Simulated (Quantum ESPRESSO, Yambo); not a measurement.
Two runs on AgBr (Fm-3m).

The database entry behind the starting cell differs from later determinations by our own check (about 0.6 % short of the room-temperature cell), so it need not match the best structure at ambient conditions.

Symmetry: Fm-3m, No. 225, cubic system. The conventional cell has a = 5.740 Å, b = 5.740 Å, c = 5.740 Å, α = 90.00°, β = 90.00°, γ = 90.00°. Nearest to Ag lie 6 Br at 2.87 Å. Nearest to Br lie 6 Ag at 2.87 Å. Farther neighbours and most contacts between anions are not listed.

```xyz
2
Lattice="0.0000 2.8702 2.8702 2.8702 0.0000 2.8702 2.8702 2.8702 0.0000" Properties=species:S:1:pos:R:3 pbc="T T T"
Ag    0.0000    0.0000    0.0000
Br    2.8702    2.8702    2.8702
```

The cell and positions come from the Crystallography Open Database and are kept as given unless a step says otherwise.

The first (Yambo, G0W0 on PBE, norm-conserving files, 4×4×4 mesh, 136 bands, screening to 142.9 eV, Godby-Needs plasmon pole) moved the gap on the mesh from 0.67 eV to 1.63 eV.

**Question.** What gap does the second give (Yambo, G0W0 on PBE, norm-conserving files, 4×4×4 mesh, 316 bands, screening to 217.7 eV, Godby-Needs plasmon pole)?

1.73 eV, that is +0.10 eV from the first. More bands and a higher cutoff deepen the correlation part, unequally for the two edges.

In the G0W0 run levels were corrected at 2 k points alone, so a gap called «on the mesh» is the least over those, and an edge elsewhere would be missed.

The 4×4×4 mesh is coarse for this cell, which bears on the long-range parts of exchange and screening.

Measured cost of this study's runs, whether or not they are used above (PBE, AgBr, 2 atoms, cutoff 74 Ry), all on 4 MPI ranks of Arm Neoverse V1, shared host:

| program | run | k-mesh | bands | wall time |
| --- | --- | --- | --- | --- |
| Quantum ESPRESSO's pw.x | SCF | 6×6×6 | – | 5.3 s |
| Quantum ESPRESSO's pw.x | states at fixed density | 4×4×4 | 316 | 31 s |

Each time is that of one step. Some steps read the files of earlier runs, which need not all be listed here.

[Paths, hosts, dates, memory and timing lines, banners, echoed tables and standing remarks are left out of the program output.]

[Logs are printed without paths, hosts, clocks, repeated set-up lines and the standing remarks that a program may print on its own settings, such as how far it seeks lower states.]

[Runs of the session that timed out or met a known fault of the program may be left out.]

[Hosts, paths, dates, database ids (printed as entryN), source tags and the programs' standing remarks are cut or masked in the printed files.]

[This study's Quantum ESPRESSO runs used version 7.5.]
